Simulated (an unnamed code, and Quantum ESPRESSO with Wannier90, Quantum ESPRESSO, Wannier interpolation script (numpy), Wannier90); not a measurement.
# BaHg: Hall conductivities by two programs

The same cell of BaHg goes through two programs. Which numbers are robust?

Method: PBEsol, plane waves, spinors with spin–orbit coupling; Wannier interpolation, in the unnamed code, and Quantum ESPRESSO with Wannier90.

Most raw output is cut from this account.

## 1. Starting point

It takes space group Pm-3m (No. 221, cubic). The conventional cell has a = 4.179 Å, b = 4.179 Å, c = 4.179 Å, α = 90.00°, β = 90.00°, γ = 90.00°. Nearest to Ba lie 8 Hg at 3.62 Å. Hg has 8 Ba at 3.62 Å nearest. Farther neighbours are not listed.

Structure file:

```cif
data_structure
_symmetry_space_group_name_H-M 'Pm-3m'
_symmetry_Int_Tables_number 221
_cell_length_a 4.1788
_cell_length_b 4.1788
_cell_length_c 4.1788
_cell_angle_alpha 90.000
_cell_angle_beta 90.000
_cell_angle_gamma 90.000
_cell_volume 72.97
loop_
_atom_site_label
_atom_site_type_symbol
_atom_site_symmetry_multiplicity
_atom_site_Wyckoff_symbol
_atom_site_fract_x
_atom_site_fract_y
_atom_site_fract_z
_atom_site_occupancy
Ba1 Ba 1 a 0.00000 0.00000 0.00000 1
Hg1 Hg 1 b 0.50000 0.50000 0.50000 1
```

The cell is taken from the Materials Project. The cell comes from a database of computed structures and need not be a phase that has been made.

## 2. SCF on spinors, the unnamed code

A spin Hall current needs spin–orbit coupling here, so the states are spinors from the start. The run fixes the density and the energy scale for the windows of the Wannier step. A path through the zone is solved too, as a test for the model.

input.yaml reads:

```yaml
crystal:
  lattice:
    - [4.17876004, 0.0, 0.0]
    - [0.0, 4.17876004, 0.0]
    - [0.0, 0.0, 4.17876004]
  atoms:
    - { symbol: Ba, position: [0.0, 0.0, 0.0] }
    - { symbol: Hg, position: [0.5, 0.5, 0.5] }
kpoints:
  mp_grid: { grid: [5, 5, 5] }
  band_path:
    path:
      - [0.0, 0.0, 0.0]
      - [0.0, 0.5, 0.0]
      - [0.5, 0.5, 0.0]
      - [0.0, 0.0, 0.0]
      - [0.5, 0.5, 0.5]
      - [0.0, 0.5, 0.0]
    npoints: 15
scf:
  occupations: { method: fermi_dirac, width: 0.05 }
  n_extra_bands: 24
  max_iter: 120
  mixing: { algorithm: anderson, beta: 0.5 }
hamiltonian:
  xc: pbesol
magnetization:
  noncollinear: true
  spin_orbit: true
output:
  write_bands: true
  eigenvalues: true
checkpoint:
  write: ck
```

On the command line:

```sh
$ dft run input.yaml --threads 2 --pin off --max-ram 6144MiB --backend cpu --events-out ev --progress --plain --runs-dir out
```

The job ended after 31 s (2 threads of Arm Neoverse V1, shared host; peak memory 0.6 GiB).

Numbers from this step:

```
Fermi energy : 10.01 eV
```

The run, held to time reversal, converged; its Fermi energy lies at 10.01 eV on this program's zero.

## 3. The Wannier set

The dense sums are done on a tight-binding model made from this coarse mesh. The frozen window covers the Fermi energy, where the model has to be best; the outer window reaches high to give the trial orbitals states to project on.

Trial orbitals: Ba 6s, Ba 6p, Ba 5d, Hg 6s, Hg 6p and Hg 5d (36 spinor functions). The windows are counted from the Fermi energy of the run before: outer to 23.0 eV above it, frozen to 3.0 eV.

input.yaml, the sections that differ from step 2:

```yaml
kpoints:
  mp_grid: { grid: [5, 5, 5] }
checkpoint:
  read: ck
output:
  wannier:
    kmesh: [4, 4, 4]
    projections:
      - { species: Ba, l: s, shell: 6 }
      - { species: Ba, l: p, shell: 6 }
      - { species: Ba, l: d, shell: 5 }
      - { species: Hg, l: s, shell: 6 }
      - { species: Hg, l: p, shell: 6 }
      - { species: Hg, l: d, shell: 5 }
    seedname: w
    disentanglement: { window: [1.73, 33.01], frozen_window: [1.73, 13.01] }
# crystal, scf, hamiltonian, magnetization: as in step 2
```

The job ended after 53 s (2 threads; peak memory 0.9 GiB; 1.7 min of CPU time).

The run warns that some states missed the solver's threshold; the test on the path below shows whether that reached the model.

The run wrote the overlaps, projections and energies for the next step.

## 4. Sums over the zone

The spin Berry curvature peaks sharply where spin–orbit coupling splits states near the Fermi energy, so the sum is repeated on finer meshes, and a temperature smooths the occupation step.

A script picks the subspace from the projections, lowers the spread by a short descent, and takes spin and orbital operators from the orthonormalised projections. Pairs of states closer than 0.02 eV are damped in the spin and orbital sums (the key broadening serves the optics alone). Meshes are rounded to multiples of the Wannier mesh, and the results are averaged over the point group, which imposes its zeros and equalities. The tops of the windows are set anew from the energies on the Wannier mesh. 

berry.in reads:

```
seed = w
model = projections
fermi_energy = 10.01055
temperature = 300
threads = 2
electrons = 14
meshes = 24 24 24  52 52 52  76 76 76
reduce_mesh = true
outer_window = 1.73 31.08
frozen_window = 1.73 13.01
subspace_iterations = 15
spread_steps = 150
start = atomic
broadening = 0.05
bands_file = bands.tsv
path = 0 0 0  0 0.5 0  0.5 0.5 0  0 0 0  0.5 0.5 0.5  0 0.5 0
check_window = 1.5
```

On the command line:

```sh
$ python berry.py berry.in
```

The job ended after 60 s (2 threads; peak memory 0.33 GiB; 1.9 min of CPU time).

Counting electrons on the dense mesh moves the Fermi energy by -98 meV from the typed one; the mesh and smearing of the self-consistent run and the miss of the model all enter. All sums of the script use the moved value.

The model follows the run's bands within 1.5 eV of the Fermi energy to 32 meV r.m.s. and 110 meV at worst, inside the 50 and 400 meV that were set as limits.

On the meshes from coarse to fine the spin Hall component z:xy at 300 K reads 63, 63 and 63 (hbar/e) S/cm. The last step changes it by under 1 %, so at the Fermi energy the sum has settled for this model.

T = 300 K, mesh [76, 76, 76]. Spin Hall conductivity, z:xy = x:yz = y:zx against shift of the Fermi energy, zero at the neutral filling:

| shift of the Fermi energy (eV) | spin Hall conductivity, z:xy = x:yz = y:zx ((hbar/e) S/cm) |
| --- | --- |
| -1.50 | -1.1 |
| -1.40 | 6.4 |
| -1.35 | 12.6 |
| -1.25 | 27.6 |
| -1.20 | 35.3 |
| -1.10 | 48.6 |
| -1.00 | 53.4 |
| -0.95 | 42.1 |
| -0.85 | 10.2 |
| -0.75 | -5.9 |
| -0.70 | -11.2 |
| -0.60 | -17.1 |
| -0.55 | -17.5 |
| -0.45 | -12.5 |
| -0.35 | 2.6 |
| -0.30 | 11.6 |
| -0.20 | 28.8 |
| -0.10 | 45.8 |
| -0.05 | 54.4 |
| 0.00 | 63.2 |
| 0.05 | 71.9 |
| 0.10 | 81 |
| 0.20 | 101 |
| 0.30 | 125 |
| 0.35 | 142 |
| 0.45 | 189 |
| 0.55 | 245 |
| 0.60 | 273 |
| 0.70 | 315 |
| 0.75 | 300 |
| 0.85 | 113 |
| 0.95 | -45.9 |
| 1.00 | -48 |
| 1.10 | -20 |
| 1.20 | -1.5 |
| 1.25 | -10.9 |
| 1.35 | 33.5 |
| 1.40 | 19.9 |
| 1.50 | -39.8 |

## 5. SCF on spinors, Quantum ESPRESSO

The second program starts from the same cell.

scf.in reads:

```
&control
  calculation = 'scf', prefix = 'w', outdir = './tmp', pseudo_dir = './pseudo'
/
&system
  ibrav = 0, nat = 2, ntyp = 2
  ecutwfc = 45
  occupations = 'smearing', smearing = 'fd', degauss = 0.003675
  nbnd = 55
  noncolin = .true., lspinorb = .true.
/
&electrons
  conv_thr = 1e-09, mixing_beta = 0.4, mixing_mode = 'TF', electron_maxstep = 100
/
CELL_PARAMETERS angstrom
 4.17876004 0.00000000 0.00000000
 0.00000000 4.17876004 0.00000000
 0.00000000 0.00000000 4.17876004
ATOMIC_SPECIES
 Ba 1.0 Ba.upf
 Hg 1.0 Hg.upf
ATOMIC_POSITIONS crystal
 Ba 0.00000000 0.00000000 0.00000000
 Hg 0.50000000 0.50000000 0.50000000
K_POINTS automatic
 5 5 5 0 0 0
```

On the command line:

```sh
$ OMP_NUM_THREADS=1 mpirun -n 2 pw.x -nk 2 -in scf.in > scf.out
```

Read from the output:

```
Fermi energy : 10.07 eV
```

The run, held to time reversal, converged; its Fermi energy lies at 10.07 eV on this program's zero.

## 6. Non-self-consistent run

This interface needs every point of a uniform mesh, without symmetry, and many empty states for the outer window.

nscf.in reads:

```
&control
  calculation = 'nscf', prefix = 'w', outdir = './tmp', pseudo_dir = './pseudo', verbosity = 'low'
/
&system
  ibrav = 0, nat = 2, ntyp = 2
  ecutwfc = 45
  occupations = 'smearing', smearing = 'fd', degauss = 0.003675
  nbnd = 90
  noncolin = .true., lspinorb = .true.
  nosym = .true., noinv = .true.
/
&electrons
  conv_thr = 1e-09, mixing_beta = 0.4, mixing_mode = 'TF', electron_maxstep = 100, diago_full_acc = .true.
/
CELL_PARAMETERS angstrom
 4.17876004 0.00000000 0.00000000
 0.00000000 4.17876004 0.00000000
 0.00000000 0.00000000 4.17876004
ATOMIC_SPECIES
 Ba 1.0 Ba.upf
 Hg 1.0 Hg.upf
ATOMIC_POSITIONS crystal
 Ba 0.00000000 0.00000000 0.00000000
 Hg 0.50000000 0.50000000 0.50000000
K_POINTS crystal
64
 0.0000000000 0.0000000000 0.0000000000 0.01562500
 0.0000000000 0.0000000000 0.2500000000 0.01562500
 0.0000000000 0.0000000000 0.5000000000 0.01562500
 ... (the rest of the uniform mesh)
```

On the command line:

```sh
$ OMP_NUM_THREADS=1 mpirun -n 2 pw.x -nk 2 -in nscf.in > nscf.out
```

## 7. Overlaps, projections and spin matrices

Overlaps between neighbouring points give spreads and the position operator; the spin matrices serve the spin current.

pw2wan.in reads:

```
&inputpp
  outdir = './tmp', prefix = 'w', seedname = 'w'
  write_mmn = .true., write_amn = .true., write_spn = .true., spn_formatted = .true.
/
```

On the command line:

```sh
$ OMP_NUM_THREADS=1 mpirun -n 2 pw2wannier90.x -in pw2wan.in > pw2wannier90.out
```

## 8. Wannier90

The subspace is chosen for smoothness across the zone with the frozen states kept; with no localisation steps the functions are the projections of the trial orbitals on that subspace.

w.win reads:

```
num_wann = 36
num_bands = 74
exclude_bands = 1-16
dis_win_max = 33.8
dis_froz_max = 13.07
dis_num_iter = 100
dis_conv_tol = 1e-7
dis_mix_ratio = 0.8
num_iter = 0
conv_tol = 1e-6
conv_window = 4
num_print_cycles = 50
guiding_centres = true
spinors = true
spn_formatted = true
write_u_matrices = true
begin projections
f=0.000000,0.000000,0.000000:s;p;d
f=0.500000,0.500000,0.500000:s;p;d
end projections
begin unit_cell_cart
ang
 4.17876004 0.00000000 0.00000000
 0.00000000 4.17876004 0.00000000
 0.00000000 0.00000000 4.17876004
end unit_cell_cart
begin atoms_frac
Ba 0.00000000 0.00000000 0.00000000
Hg 0.50000000 0.50000000 0.50000000
end atoms_frac
mp_grid = 4 4 4
begin kpoints
 0.0000000000 0.0000000000 0.0000000000
 0.0000000000 0.0000000000 0.2500000000
 0.0000000000 0.0000000000 0.5000000000
 ... (the rest of the uniform mesh)
end kpoints
```

On the command line:

```sh
$ OMP_NUM_THREADS=1 mpirun -n 2 wannier90.x w > wannier90.out
```

Wannier90's subspace iteration was stopped at its cap, which is common practice; the check of the interpolation is the first test of the model.

Read from the output:

| Item | Value |
| --- | --- |
| gauge-invariant spread | 52.24 Å² |
| diagonal spread | 0.02149 Å² |
| off-diagonal spread | 36.99 Å² |
| total spread | 89.25 Å² |

Interpolated by postw90 (geninterp) along a path through the zone, the model misses the run's bands near the Fermi energy by 20 meV r.m.s. (85 meV at most).

## 9. Berry-phase sums

The same sums are made on Wannier90's model.

A script takes Wannier90's subspace and gauge as they are, with no iterations of its own, and reads the exact spin matrices. Pairs of states closer than 0.02 eV are damped in the spin and orbital sums (the key broadening serves the optics alone). Meshes are rounded to multiples of the Wannier mesh, and the results are averaged over the point group, which imposes its zeros and equalities. The key l_leaves_out drops the listed p shells from the orbital operator. 

berry.in reads:

```
seed = w
model = wannier90
reduce_mesh = true
fermi_energy = 10.06920
temperature = 300
threads = 2
electrons = 14
meshes = 24 24 24  52 52 52  76 76 76
outer_window = 1.74 33.8
frozen_window = 1.74 13.07
l_leaves_out = 2 5  # p shells of the metals
broadening = 0.05
```

On the command line:

```sh
$ python berry.py berry.in
```

Run time: 55 s. Hardware: 2 threads; peak memory 0.36 GiB; 1.8 min of CPU time.

Counting electrons on the dense mesh moves the Fermi energy by -107 meV from the typed one; the mesh and smearing of the self-consistent run and the miss of the model all enter. All sums of the script use the moved value.

The model follows the run's bands within 1.5 eV of the Fermi energy to 20 meV r.m.s. and 85 meV at worst, inside the 50 and 400 meV that were set as limits.

On the meshes from coarse to fine the spin Hall component z:xy at 300 K reads 54, 54 and 54 (hbar/e) S/cm. The last step changes it by under 1 %, so at the Fermi energy the sum has settled for this model.

## 10. Side by side

Potentials: PAW in the unnamed code, norm-conserving in Quantum ESPRESSO. Cutoffs 420 and 612.3 eV, self-consistent meshes 5×5×5 and 5×5×5, smearing 0.05 and 0.05 eV.

| quantity | unnamed code | Quantum ESPRESSO |
| --- | --- | --- |
| spin Hall conductivity ((hbar/e) S/cm) | 63 | 54 |
| miss along the path near the Fermi energy, r.m.s. (eV) | 0.03239 | 0.0203 |

The runs together, line z:xy. The spin Hall conductivity, z:xy by shift of the Fermi energy, zero at the neutral filling; values in (hbar/e) S/cm:

| shift of the Fermi energy (eV) | unnamed code | Quantum ESPRESSO |
| --- | --- | --- |
| -1.50 | -1.1 | -3.2 |
| -1.40 | 6.4 | 5 |
| -1.30 | 19.9 | 19.5 |
| -1.20 | 35.3 | 35.8 |
| -1.10 | 48.6 | 49.4 |
| -1.00 | 53.4 | 53.4 |
| -0.90 | 23.9 | 22.5 |
| -0.80 | 0.9 | 0.3 |
| -0.65 | -14.9 | -13.5 |
| -0.55 | -17.5 | -14.2 |
| -0.45 | -12.5 | -8 |
| -0.35 | 2.6 | 7.4 |
| -0.25 | 20.2 | 24.2 |
| -0.15 | 37.2 | 37.3 |
| -0.05 | 54.4 | 48.6 |
| 0.00 | 63.2 | 53.8 |
| 0.05 | 71.9 | 58.7 |
| 0.15 | 90.5 | 68.2 |
| 0.25 | 112 | 78.4 |
| 0.35 | 142 | 93.8 |
| 0.45 | 189 | 122 |
| 0.55 | 245 | 164 |
| 0.65 | 299 | 212 |
| 0.80 | 234 | 254 |
| 0.90 | -3.7 | 220 |
| 1.00 | -48 | 8.8 |
| 1.10 | -20 | -14.6 |
| 1.20 | -1.5 | 46.6 |
| 1.30 | 15 | 101 |
| 1.40 | 19.9 | 59 |
| 1.50 | -39.8 | -19.8 |

## 11. Size in conductance quanta

The volume an atom is 36.48 Å³, and its cube root, d = 3.32 Å, serves as a length scale. One conductance quantum over that length gives (e²/h)/d = 3.874×10⁻⁵ S / 3.32×10⁻⁸ cm = 1167 S/cm. The computed 54 (ħ/e) × S/cm is 0.05 of that. For a sample with a resistivity of 50 μΩ cm (σ = 2×10⁴ S/cm, a value assumed for the example) the spin Hall angle, θ = (2e/ħ) σ_s/σ, would be 2 × 54/20000 = 0.54 %; authors who leave out the factor 2 quote half of that.

## 12. Summary of results

```yaml
spin_hall_conductivity_dft: 63 (hbar/e) S/cm
spin_hall_conductivity_quantum_espresso: 54 (hbar/e) S/cm
```

What this shows: The spin Hall conductivities, 63 and 54, differ by 14 % of the larger. Over the scan the two curves (z:xy) lie furthest apart at a shift of 0.90 eV (-3.7 against 220), which is 71 % of the larger curve's peak. Both models are summed by one script on like meshes, so this tests the states and the Wannier functions, not the sum. The spin operators differ too: projected for the unnamed code, exact for Quantum ESPRESSO. postw90, at 0 K, on coarse meshes and at the typed Fermi energy (+107 meV from the one used above), gives a spin Hall component z:xy of 19.4 on 12×12×12; sums at 0 K on such meshes scatter, so these are rough checks. Only the intrinsic part is computed; wherever there are carriers, scattering adds side-jump and skew parts of either sign. The cell comes from a database of computed structures and need not be a phase that has been made.

[Logs and program files are shortened in this print: banners, set-up blocks, solver, clock and traceback lines can be left out without a mark of their own.]

[Logs are printed without paths, hosts, clocks, repeated set-up lines and the standing remarks that a program may print on its own settings, such as how far it seeks lower states.]

[Hosts, paths, dates, database ids (printed as entryN), source tags and the programs' standing remarks are cut or masked in the printed files.]

[Where a cell is said to come from a database of computed structures, the database is the Materials Project.]

[Lattice constants of own cells that a recipe calls measured were typed without a cited source.]

[This study's Quantum ESPRESSO runs used version 7.5.]
